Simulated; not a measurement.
# A ladder of settings on CmSe2 (P4/nmm) (54 atoms), part 3 of 5

One fixed geometry of CmSe2 (P4/nmm) (54 atoms) is solved on a ladder of settings. A setting counts as converged where the r.m.s. difference of forces stays under 1 % of the r.m.s. force.

Kohn-Sham DFT, PBE, PAW (set soft_2), plane waves.

The cell: 18 Cm and 36 Se. No spin–orbit coupling is included.

So far. Step 6 (Functional r2SCAN (500 eV)): Forces differ from the reference by 66 meV/Å r.m.s., 27 % of their size; the pressure by +0.15 GPa. It took 16 s and 26 cycles; the reference's time can't be set against it, since the two runs asked for unlike analyses. Step 7 (Functional BLYP): Forces differ from the reference by 34 meV/Å r.m.s., 14 % of their size; the pressure by +5.3 GPa.

In doubt: an open 5f shell, unless half filled, can sit in one of many states, so energies may not be the lowest and differences between runs may mislead; the hybrid run may have settled on a false gap or state (step 9), so the values of those runs are not to be relied on.

### 8. Own harder PAW set (940 eV)

Another set of potentials is tried, to see how much of the result hangs on them. The valence count goes from 900 to 1080 electrons, so the frozen core changes too. Besides, the cutoff goes from 420 to 940 eV.

This step: Kohn-Sham DFT, PBE, PAW (dft set), plane waves.

input.yaml

```yaml
crystal:
  lattice:
    - [12.288, 0.0, 0.0]
    - [0.0, 12.288, 0.0]
    - [0.0, 0.0, 8.369]
  atoms:
    [... the 54 atom lines of step 2 ...]
magnetization:
  spin_polarized: true
kpoints:
  mp_grid: { grid: [1, 1, 2] }
hamiltonian:
  xc: pbe
  pseudopotentials: { kind: paw, source: dft }
scf:
  occupations: { method: fermi_dirac, width: 0.05 }
  lower_state_search: "off"
output:
  forces: true
  stress: true
  populations: true
  dos:
    method: { smearing: { sigma: 0.1 } }
    de: 0.1
    projected: { site_lists: { Cm: [Cm], Se: [Se] } }
  eigenvalues: true
```

Launch:

```bash
> dft run input.yaml --threads 6 --pin off --max-ram 102400MiB --backend cuda --events-out ev --progress --plain --runs-dir out
```

Numbers of over 12 decimals in the logs are rounded to 6 here.

Log:

```text
[...]
GPU FFT provider: cuFFT
GPU libraries: cuBLAS 13.8.2, cuFFT 12.4.0, cuSOLVER 12.3.4
Crystal: 54 atoms, lattice volume = 1263.677 Å³
Basis set: ecut = 940 eV, 82685 PW (Γ), exchange–correlation on 288×288×192 points (8 copies of the dense FFT grid, shifted against one another)
Bands: 724, of which v1, the nominal top of the filled ones, is band 540 counted from 1 (539 counted from 0)
Symmetry: 1 space group operations
[...]
k-points: 2
[...]
Starting moments: Σ|m| = 126 μB on 18 of 54 sites
[...]
GPU buffer pool allocated for 1990656 grid points (all kernels)
[...]
SCF iter   1: F=—  HF=-591915.928187 eV  |F-HF|=—  |Δ(HF+E_count)|=         —  Δρ=5.70e-1 (↑5.70e-1 ↓1.21e-1)  dr2=8.46e3  dr2_m=7.32e2  M=-11.804 μB ∫|m|=12.140 μB  β_m=0.03  ethr=3.10e-3  ⟨swp⟩=5.5  Hψ=9635  notcnv=0  defer=148
[...]
SCF iter   2: F=—  HF=-591767.152082 eV  |F-HF|=—  |Δ(HF+E_count)|=    1.49e2  Δρ=5.44e-1 (↑5.44e-1 ↓1.17e-1)  dr2=7.90e3  dr2_m=6.75e2  M=-11.856 μB ∫|m|=12.382 μB  β_m=0.03  ethr=3.10e-3  ⟨swp⟩=2.5  Hψ=3768  notcnv=0  defer=484
[...]
SCF iter  14: F=—  HF=-591233.044365 eV  |F-HF|=—  |Δ(HF+E_count)|=   3.60e-1  Δρ=9.72e-3 (↑6.40e-3 ↓9.72e-3)  dr2=5.91e0  dr2_m=1.45e-1  M=-122.400 μB ∫|m|=126.430 μB  β_m=0.30  ethr=1.27e-3  ⟨swp⟩=4.5  Hψ=6739  notcnv=0  defer=451
[...]
SCF iter  16: F=—  HF=-591234.577809 eV  |F-HF|=—  |Δ(HF+E_count)|=   7.94e-1  Δρ=3.71e-3 (↑3.18e-3 ↓3.71e-3)  dr2=1.83e0  dr2_m=1.83e-2  M=-122.165 μB ∫|m|=127.125 μB  β_m=0.57  ethr=3.08e-4  ⟨swp⟩=4.5  Hψ=3496  notcnv=0  defer=452
[...]
SCF iter  27: F=—  HF=-591234.392033 eV  |F-HF|=—  |Δ(HF+E_count)|=   3.63e-8  Δρ=6.64e-7 (↑6.64e-7 ↓5.86e-7)  dr2=1.04e-7  dr2_m=5.41e-10  M=-120.983 μB ∫|m|=127.884 μB  β_m=0.90  ethr=3.68e-11  ⟨swp⟩=2.0  Hψ=4442  notcnv=0  defer=450
SCF iter  28: F=-591234.392033 eV  HF=-591234.392033 eV  |F-HF|=2.61e-8  |Δ(HF+E_count)|=   6.29e-9  Δρ=6.11e-7 (↑4.57e-7 ↓6.11e-7)  dr2=3.05e-8  dr2_m=2.47e-10  M=-120.983 μB ∫|m|=127.884 μB  ethr=9.26e-12  ⟨swp⟩=12.8  Hψ=15666  notcnv=0
SCF 1 converged in 28 iterations: F = -591234.392033 eV  dr2 = 3.05e-8
[...]
SCF converged after 28 iterations
Magnetization: -120.9831 μB (479.5084 up, 600.4916 down)
Absolute magnetization: 127.8158 μB (∫|ρ↑−ρ↓|, with the PAW one-centre terms)
[...]
Per-site moments (μB) at R_I (Å): [(-6.626678, 1.200293), (-6.634201, 1.217675), (0.133284, 1.179556), (0.131375, 1.179556), (0.024369, 1.206531), [...]
Free energy (F): -591234.392033 eV
[...]
Internal energy: -591234.269457 eV  (E = F + TS)
E sigma→0 (E₀):  -591234.330745 eV
Entropy (-TS):   -0.122575 eV (-2.270 meV/atom)
Fermi energy:    14.568931 eV
[...]
Σ components = -591234.392033   (vs F -591234.392033, Δ=0.00e0)
--- Forces (eV/Å), atoms counted from 1 ---
  atom   1  Cm     0.35068587     0.04866162    -0.29353553
  atom   2  Cm    -0.17066748    -0.32318670     0.01284061
  atom   3  Se    -0.22911750     0.05117333     0.09672402
  atom   4  Se     0.07250137     0.19219737     0.27056675
[...]
atom  54  Se     0.17278918    -0.11421116    -0.47823643
  max |Σ_I F_I| component: 1.82e-6 eV/Å
--- Stress (GPa, compression-positive) ---
        1.988989       0.002347       0.076858
        0.002347       2.083045      -0.017901
        0.076858      -0.017901       2.273482
  P = ⅓ Tr σ = 2.1152 GPa (21.152 kbar)
--- Band table (eV) ---
[...]
--- Löwdin populations: 54 sites ---
  site symbol       q [e]    m [muB]
     0     Cm     27.7689    -6.9419
     1     Cm     27.7713    -6.9320
     2     Se     15.9657     0.1709
[...]
53     Se     16.1827     0.0484
  spilling = 0.001315 (of n_electrons = 1080.000000)
```

The job ended after 21 s (1 × NVIDIA H100 80GB HBM3 with 6 threads of AMD EPYC 7R13 (Zen 3), shared host; peak memory 6.2 GiB).

That memory is the host's; the program planned up to 44.5 GiB on the GPU.

Keys that differ from the reference: hamiltonian.pseudopotentials.kind = "paw" and hamiltonian.pseudopotentials.source = "dft".

Forces differ from the reference by 0.61 meV/Å r.m.s., 0.25 % of their size; the pressure by +0.025 GPa. It took 21 s and 28 cycles; the reference's time can't be set against it, since the two runs asked for unlike analyses.

### 9. Functional PBE0

PBE0 mixes in a quarter of exact exchange at all ranges.

This step: Kohn-Sham DFT, PBE0, PAW (set soft_2), plane waves.

input.yaml, as its differences from that of step 8:

```diff
@@ -12,4 +12,3 @@
 hamiltonian:
-  xc: pbe
-  pseudopotentials: { kind: paw, source: dft }
+  xc: pbe0
 scf:
```

Log:

```text
Warning: output.stress: scf.convergence.dr2_threshold = 1e-7 eV (the SCF's general default) is looser than the 1.6e-9 eV advised for a printed stress (1e-10 eV for each atom of the cell: 54, of which 16 are counted). What an SCF threshold leaves in a stress goes as its square root, and in the free energy as the threshold itself, and one threshold admits the most on a small cell: [...]
Warning: output.stress: scf.exx.energy_threshold = 1e-6 eV is looser than the 1.6e-7 eV advised for a stress under a hybrid functional (1e-8 eV for each atom of the cell: 54, of which 16 are counted). Every SCF of the exchange loop can meet its threshold on dr2 while the loop round them stops early: [...]
[...]
GPU FFT provider: cuFFT
GPU libraries: cuBLAS 13.8.2, cuFFT 12.4.0, cuSOLVER 12.3.4
Crystal: 54 atoms, lattice volume = 1263.677 Å³
Basis set: ecut = 420 eV, 24659 PW (Γ), exchange–correlation on 180×180×120 points (8 copies of the dense FFT grid, shifted against one another)
Bands: 616, of which v1, the nominal top of the filled ones, is band 450 counted from 1 (449 counted from 0)
Symmetry: 1 space group operations
[...]
k-points: 2
[...]
Starting moments: Σ|m| = 126 μB on 18 of 54 sites
[...]
GPU buffer pool allocated for 486000 grid points (all kernels)
[...]
SCF iter   1: F=—  HF=-488775.066926 eV  |F-HF|=—  |Δ(HF+E_count)|=         —  Δρ=4.53e-1 (↑4.53e-1 ↓1.48e-1)  dr2=7.18e3  dr2_m=3.26e2  M=-17.568 μB ∫|m|=17.711 μB  β_m=0.03  ethr=1.00e-1  ⟨swp⟩=4.8  Hψ=5898  notcnv=0
[...]
SCF iter   2: F=—  HF=-488675.634555 eV  |F-HF|=—  |Δ(HF+E_count)|=    9.94e1  Δρ=3.93e-1 (↑3.93e-1 ↓1.40e-1)  dr2=5.91e3  dr2_m=2.29e2  M=-27.581 μB ∫|m|=27.721 μB  β_m=0.03  ethr=1.00e-1  ⟨swp⟩=2.2  Hψ=4948  notcnv=0
[...]
SCF iter  14: F=—  HF=-488457.649627 eV  |F-HF|=—  |Δ(HF+E_count)|=    3.31e0  Δρ=3.32e-3 (↑3.15e-3 ↓3.32e-3)  dr2=1.26e0  dr2_m=1.47e-2  M=-121.735 μB ∫|m|=127.386 μB  β_m=0.30  ethr=4.99e-4  ⟨swp⟩=8.8  Hψ=5516  notcnv=0  defer=1
[...]
SCF iter  16: F=—  HF=-488462.545552 eV  |F-HF|=—  |Δ(HF+E_count)|=    2.45e0  Δρ=1.50e-3 (↑1.50e-3 ↓1.24e-3)  dr2=3.45e-1  dr2_m=1.09e-3  M=-121.484 μB ∫|m|=127.588 μB  β_m=0.63  ethr=1.05e-4  ⟨swp⟩=5.2  Hψ=6356  notcnv=0  defer=2
[...]
SCF iter  29: F=—  HF=-488462.500472 eV  |F-HF|=—  |Δ(HF+E_count)|=   1.40e-9  Δρ=9.46e-8 (↑9.46e-8 ↓9.03e-8)  dr2=2.48e-9  dr2_m=8.83e-12  M=-121.009 μB ∫|m|=127.981 μB  β_m=0.79  ethr=9.76e-12 (applied; sched 1.16e-12)  ⟨swp⟩=2.8  Hψ=4306  notcnv=0  defer=2
SCF iter  30: F=-488462.500472 eV  HF=-488462.500472 eV  |F-HF|=1.75e-10  |Δ(HF+E_count)|=  1.75e-10  Δρ=5.30e-8 (↑5.30e-8 ↓4.85e-8)  dr2=4.79e-10  dr2_m=2.23e-12  M=-121.009 μB ∫|m|=127.981 μB  ethr=9.76e-12 (applied; sched 1.00e-12)  ⟨swp⟩=6.5  Hψ=4313  notcnv=1
SCF 1 converged in 30 iterations: F = -488462.500472 eV  dr2 = 4.79e-10
[...]
GPU FFT provider: cuFFT
GPU libraries: cuBLAS 13.8.2, cuFFT 12.4.0, cuSOLVER 12.3.4
[...]
Starting moments: Σ|m| = 126 μB on 18 of 54 sites; this step starts from the density that it was given
[...]
GPU buffer pool allocated for 486000 grid points (all kernels)
[...]
Exchange kernel: α = 0.2500, full range, Wigner–Seitz truncation, v(0) = 6292.6952 eV·Å³, q-mesh 1×1×2, nearest image of the exchange supercell L = 12.29 Å, pair-density grid 54×54×36, without the augmentation charges, whose exchange is taken in its separable form by FFT convolution over the k-point mesh (sized by the pseudopotential files, [...]
Frozen-core exchange: fock
iter 1 solved again at ethr=1.35e-4 eV; its pass at ethr=1.00e-1 eV (dr2=1.22e0 eV) is discarded
[...]
SCF iter   3: F=—  HF=-488409.124303 eV  |F-HF|=—  |Δ(HF+E_count)|=   2.27e-1  Δρ=9.70e-4 (↑9.70e-4 ↓8.23e-4)  dr2=3.85e-1  dr2_m=1.95e-3  M=-121.385 μB ∫|m|=131.511 μB  β_m=0.65  ethr=7.84e-5  ⟨swp⟩=3.2  Hψ=5719  notcnv=0
[...]
SCF iter  13: F=—  HF=-488409.098933 eV  |F-HF|=—  |Δ(HF+E_count)|=   4.45e-8  Δρ=6.18e-7 (↑4.42e-7 ↓6.18e-7)  dr2=1.05e-7  dr2_m=5.36e-10  M=-121.343 μB ∫|m|=131.540 μB  β_m=0.86  ethr=4.72e-11  ⟨swp⟩=4.0  Hψ=5176  notcnv=0
SCF iter  14: F=-488409.098933 eV  HF=-488409.098933 eV  |F-HF|=4.94e-8  |Δ(HF+E_count)|=   1.80e-8  Δρ=3.68e-7 (↑3.31e-7 ↓3.68e-7)  dr2=5.39e-8  dr2_m=5.72e-11  M=-121.343 μB ∫|m|=131.540 μB  ethr=1.19e-11 (applied; sched 1.17e-11)  ⟨swp⟩=4.0  Hψ=4742  notcnv=0
SCF 2 converged in 14 iterations: F = -488409.098933 eV  dr2 = 5.39e-8
  Residual-converged pass: ⟨swp⟩=2.0  Hψ=3818  notcnv=0  max |occ|·‖R‖ = 5.5e-6 eV (tolerance 6.7e-6 eV)  dr2=5.27e-8  dr2_m=6.30e-11  dr2_onsite=3.18e-9  max |Δocc| = 6.2e-12
[...]
hybrid outer 1: dexx = +8.842e-1 eV, tail = 1.00e0 eV
GPU FFT provider: cuFFT
GPU libraries: cuBLAS 13.8.2, cuFFT 12.4.0, cuSOLVER 12.3.4
GPU buffer pool allocated for 486000 grid points (all kernels)
[...]
Frozen-core exchange: fock
[...]
SCF 3 converged in 17 iterations: F = -488410.223282 eV  dr2 = 9.34e-11
[...]
hybrid outer 2: dexx = +1.303e-1 eV, tail = 2.04e-1 eV, magnetization grown 1.0047 times (not accepted), Δε = 2.48e-1 eV (about 2.01e-1 eV left of the loop's levels), ΔF = 1.50e-1 eV/Å (tail 5.05e-1)
GPU FFT provider: cuFFT
GPU libraries: cuBLAS 13.8.2, cuFFT 12.4.0, cuSOLVER 12.3.4
GPU buffer pool allocated for 486000 grid points (all kernels)
[...]
Frozen-core exchange: fock
[...]
SCF 4 stopped early in 3 iterations: F = -488410.417588 eV  dr2 = 2.47e-3
[...]
hybrid outer 3: dexx = +3.560e-2 eV, tail = 3.67e-2 eV, Δε = 4.41e-1 eV (about 1.28e-1 eV left of the loop's levels), ΔF = 6.40e-2 eV/Å (tail 3.27e-1)
GPU FFT provider: cuFFT
GPU libraries: cuBLAS 13.8.2, cuFFT 12.4.0, cuSOLVER 12.3.4
GPU buffer pool allocated for 486000 grid points (all kernels)
[...]
Frozen-core exchange: fock
[...]
SCF 5 stopped early in 32 iterations: F = -488410.424013 eV  dr2 = 4.64e-6
[...]
GPU FFT provider: cuFFT
GPU libraries: cuBLAS 13.8.2, cuFFT 12.4.0, cuSOLVER 12.3.4
GPU buffer pool allocated for 486000 grid points (all kernels)
[...]
Frozen-core exchange: fock
[...]
SCF iter  20: F=-488410.424240 eV  HF=-488410.424240 eV  |F-HF|=7.75e-8  |Δ(HF+E_count)|=   1.07e-7  Δρ=2.89e-6 (↑2.89e-6 ↓2.06e-6)  dr2=2.32e-7  dr2_m=5.89e-8  M=-122.006 μB ∫|m|=132.067 μB  ethr=4.89e-11  ⟨swp⟩=5.0  Hψ=4864  notcnv=0  defer=11
SCF 6 stopped early in 20 iterations: F = -488410.424240 eV  dr2 = 2.32e-7
[...]
GPU FFT provider: cuFFT
GPU libraries: cuBLAS 13.8.2, cuFFT 12.4.0, cuSOLVER 12.3.4
GPU buffer pool allocated for 486000 grid points (all kernels)
[...]
Frozen-core exchange: fock
SCF iter   1: F=—  HF=-488410.424242 eV  |F-HF|=—  |Δ(HF+E_count)|=         —  Δρ=2.40e-6 (↑2.40e-6 ↓2.31e-6)  dr2=3.14e-7  dr2_m=3.61e-8  M=-122.006 μB ∫|m|=132.067 μB  β_m=0.30  ethr=5.16e-9  ⟨swp⟩=16.0  Hψ=6981  notcnv=0  reapply=3
[...]
SCF iter  35: F=—  HF=-488410.424246 eV  |F-HF|=—  |Δ(HF+E_count)|=  2.33e-10  Δρ=8.62e-8 (↑6.81e-8 ↓8.62e-8)  dr2=5.96e-10  dr2_m=5.18e-11  M=-122.006 μB ∫|m|=132.067 μB  β_m=0.28  ethr=1.07e-11 (applied; sched 1.00e-12)  ⟨swp⟩=2.0  Hψ=4282  notcnv=0
SCF iter  36: F=-488410.424246 eV  HF=-488410.424246 eV  |F-HF|=0.00e0  |Δ(HF+E_count)|=  1.16e-10  Δρ=4.95e-8 (↑3.88e-8 ↓4.95e-8)  dr2=4.59e-11  dr2_m=2.02e-11  M=-122.006 μB ∫|m|=132.067 μB  ethr=1.07e-11 (applied; sched 1.00e-12)  ⟨swp⟩=2.0  Hψ=4282  notcnv=0
SCF 7 converged in 36 iterations: F = -488410.424246 eV  dr2 = 4.59e-11
[...]
GPU FFT provider: cuFFT
GPU libraries: cuBLAS 13.8.2, cuFFT 12.4.0, cuSOLVER 12.3.4
GPU buffer pool allocated for 486000 grid points (all kernels)
[...]
Frozen-core exchange: fock
SCF iter   1: F=—  HF=-488410.424245 eV  |F-HF|=—  |Δ(HF+E_count)|=         —  Δρ=3.05e-7 (↑3.05e-7 ↓9.73e-8)  dr2=7.91e-9  dr2_m=3.86e-10  M=-122.006 μB ∫|m|=132.067 μB  β_m=0.30  ethr=5.38e-10  ⟨swp⟩=18.0  Hψ=7892  notcnv=1  reapply=4
SCF iter   2: F=—  HF=-488410.424245 eV  |F-HF|=—  |Δ(HF+E_count)|=   2.56e-9  Δρ=1.97e-7 (↑1.97e-7 ↓1.14e-7)  dr2=6.66e-9  dr2_m=2.27e-10  M=-122.006 μB ∫|m|=132.067 μB  β_m=0.32  ethr=9.48e-12 (applied; sched 1.00e-12)  ⟨swp⟩=3.8  Hψ=4415  notcnv=0
[...]
SCF iter  35: F=—  HF=-488410.424245 eV  |F-HF|=—  |Δ(HF+E_count)|=  2.91e-10  Δρ=4.53e-8 (↑3.75e-8 ↓4.53e-8)  dr2=3.29e-10  dr2_m=1.19e-11  M=-122.006 μB ∫|m|=132.067 μB  β_m=0.36  ethr=1.07e-11 (applied; sched 1.00e-12)  ⟨swp⟩=2.0  Hψ=4282  notcnv=0
SCF iter  36: F=-488410.424245 eV  HF=-488410.424245 eV  |F-HF|=1.75e-10  |Δ(HF+E_count)|=  1.75e-10  Δρ=3.08e-8 (↑2.20e-8 ↓3.08e-8)  dr2=6.30e-11  dr2_m=5.84e-12  M=-122.006 μB ∫|m|=132.067 μB  ethr=1.07e-11 (applied; sched 1.00e-12)  ⟨swp⟩=2.0  Hψ=4282  notcnv=0
SCF 8 converged in 36 iterations: F = -488410.424245 eV  dr2 = 6.30e-11
[...]
GPU FFT provider: cuFFT
GPU libraries: cuBLAS 13.8.2, cuFFT 12.4.0, cuSOLVER 12.3.4
GPU buffer pool allocated for 486000 grid points (all kernels)
[...]
Frozen-core exchange: fock
SCF iter   1: F=—  HF=-488410.424245 eV  |F-HF|=—  |Δ(HF+E_count)|=         —  Δρ=3.88e-8 (↑2.76e-8 ↓3.88e-8)  dr2=1.78e-10  dr2_m=8.19e-12  M=-122.006 μB ∫|m|=132.067 μB  β_m=0.30  ethr=6.10e-12 (applied; sched 2.23e-12)  ⟨swp⟩=19.0  Hψ=8096  notcnv=5  reapply=4
[...]
SCF iter   3: F=-488410.424245 eV  HF=-488410.424245 eV  |F-HF|=0.00e0  |Δ(HF+E_count)|=  5.82e-11  Δρ=2.11e-8 (↑1.41e-8 ↓2.11e-8)  dr2=6.68e-11  dr2_m=3.23e-12  M=-122.006 μB ∫|m|=132.067 μB  ethr=1.07e-11 (applied; sched 1.00e-12)  ⟨swp⟩=2.0  Hψ=4282  notcnv=0
SCF 9 converged in 3 iterations: F = -488410.424245 eV  dr2 = 6.68e-11
[...]
WARN: The gap between the highest filled level (band 509 at σ=↓ k=1, 12.288 eV) and the lowest unfilled level (band 510 at σ=↓ k=1, 12.936 eV) of the accepted state, 0.648 eV, is under twice the 0.622 eV by which the exchange kernel's term at q+G=0 lowers a full level on this exchange mesh (bands and k-points counted from 0, [...]
[...]
hybrid SCF converged: 8 outer / 161 inner (+30 warm-up), last move |dexx| = 8.64e-11 eV, tail = 3.02e-9 eV
Magnetization: -122.0063 μB (388.9968 up, 511.0032 down)
Absolute magnetization: 131.8389 μB (∫|ρ↑−ρ↓|, with the PAW one-centre terms)
[...]
Per-site moments (μB) at R_I (Å): [(-6.799115, 1.200293), (-6.816038, 1.217675), (0.150292, 1.179556), (0.162098, 1.179556), (0.058867, 1.206531), [...]
Free energy (F): -488410.424245 eV
Frozen-core exchange: fock
[...]
Internal energy: -488410.421766 eV  (E = F + TS)
E sigma→0 (E₀):  -488410.423006 eV
Entropy (-TS):   -0.002479 eV (-0.046 meV/atom)
Fermi energy:    12.668661 eV
[...]
Σ components = -488410.424245   (vs F -488410.424245, Δ=0.00e0)
--- Forces (eV/Å), atoms counted from 1 ---
  atom   1  Cm     0.38326864     0.07904528    -0.22815822
  atom   2  Cm    -0.18675809    -0.37642374    -0.14150493
  atom   3  Se    -0.41376645     0.01828207     0.15290250
  atom   4  Se     0.19868600     0.20529078     0.25342121
[...]
atom  54  Se     0.18056714    -0.12828982    -0.51785820
  max |Σ_I F_I| component: 2.27e-5 eV/Å
--- Stress (GPa, compression-positive) ---
        1.234151       0.050300       0.085124
        0.050300       1.276991      -0.019306
        0.085124      -0.019306       2.377194
  P = ⅓ Tr σ = 1.6294 GPa (16.294 kbar)
--- Band table (eV) ---
[...]
--- Löwdin populations: 54 sites ---
  site symbol       q [e]    m [muB]
     0     Cm     17.6155    -7.0791
     1     Cm     17.6164    -7.0810
     2     Se     15.9957     0.1901
[...]
53     Se     16.2825     0.0931
  spilling = 0.001752 (of n_electrons = 900.000000)
```

Elapsed: 4.9 min, on 1 × NVIDIA H100 80GB HBM3 with 6 threads; peak memory 6.9 GiB; 17 min of CPU time.

That memory is the host's; the program planned up to 21.9 GiB on the GPU.

The program notes that the exchange threshold is loose for the stress and the SCF threshold is loose for the stress. Further notices: doubtful frontier gap; filled band counts differ across k points.

Forces differ from the reference by 88 meV/Å r.m.s., 36 % of their size; the pressure by -0.46 GPa. It took 4.9 min and 191 cycles; the reference's time can't be set against it, since the two runs asked for unlike analyses.

[end of part 3 of 5]

[Logs are printed without paths, hosts, clocks, repeated set-up lines and the standing remarks that a program may print on its own settings, such as how far it seeks lower states.]

[Hosts, paths, dates, database ids (printed as entryN), source tags and the programs' standing remarks are cut or masked in the printed files.]
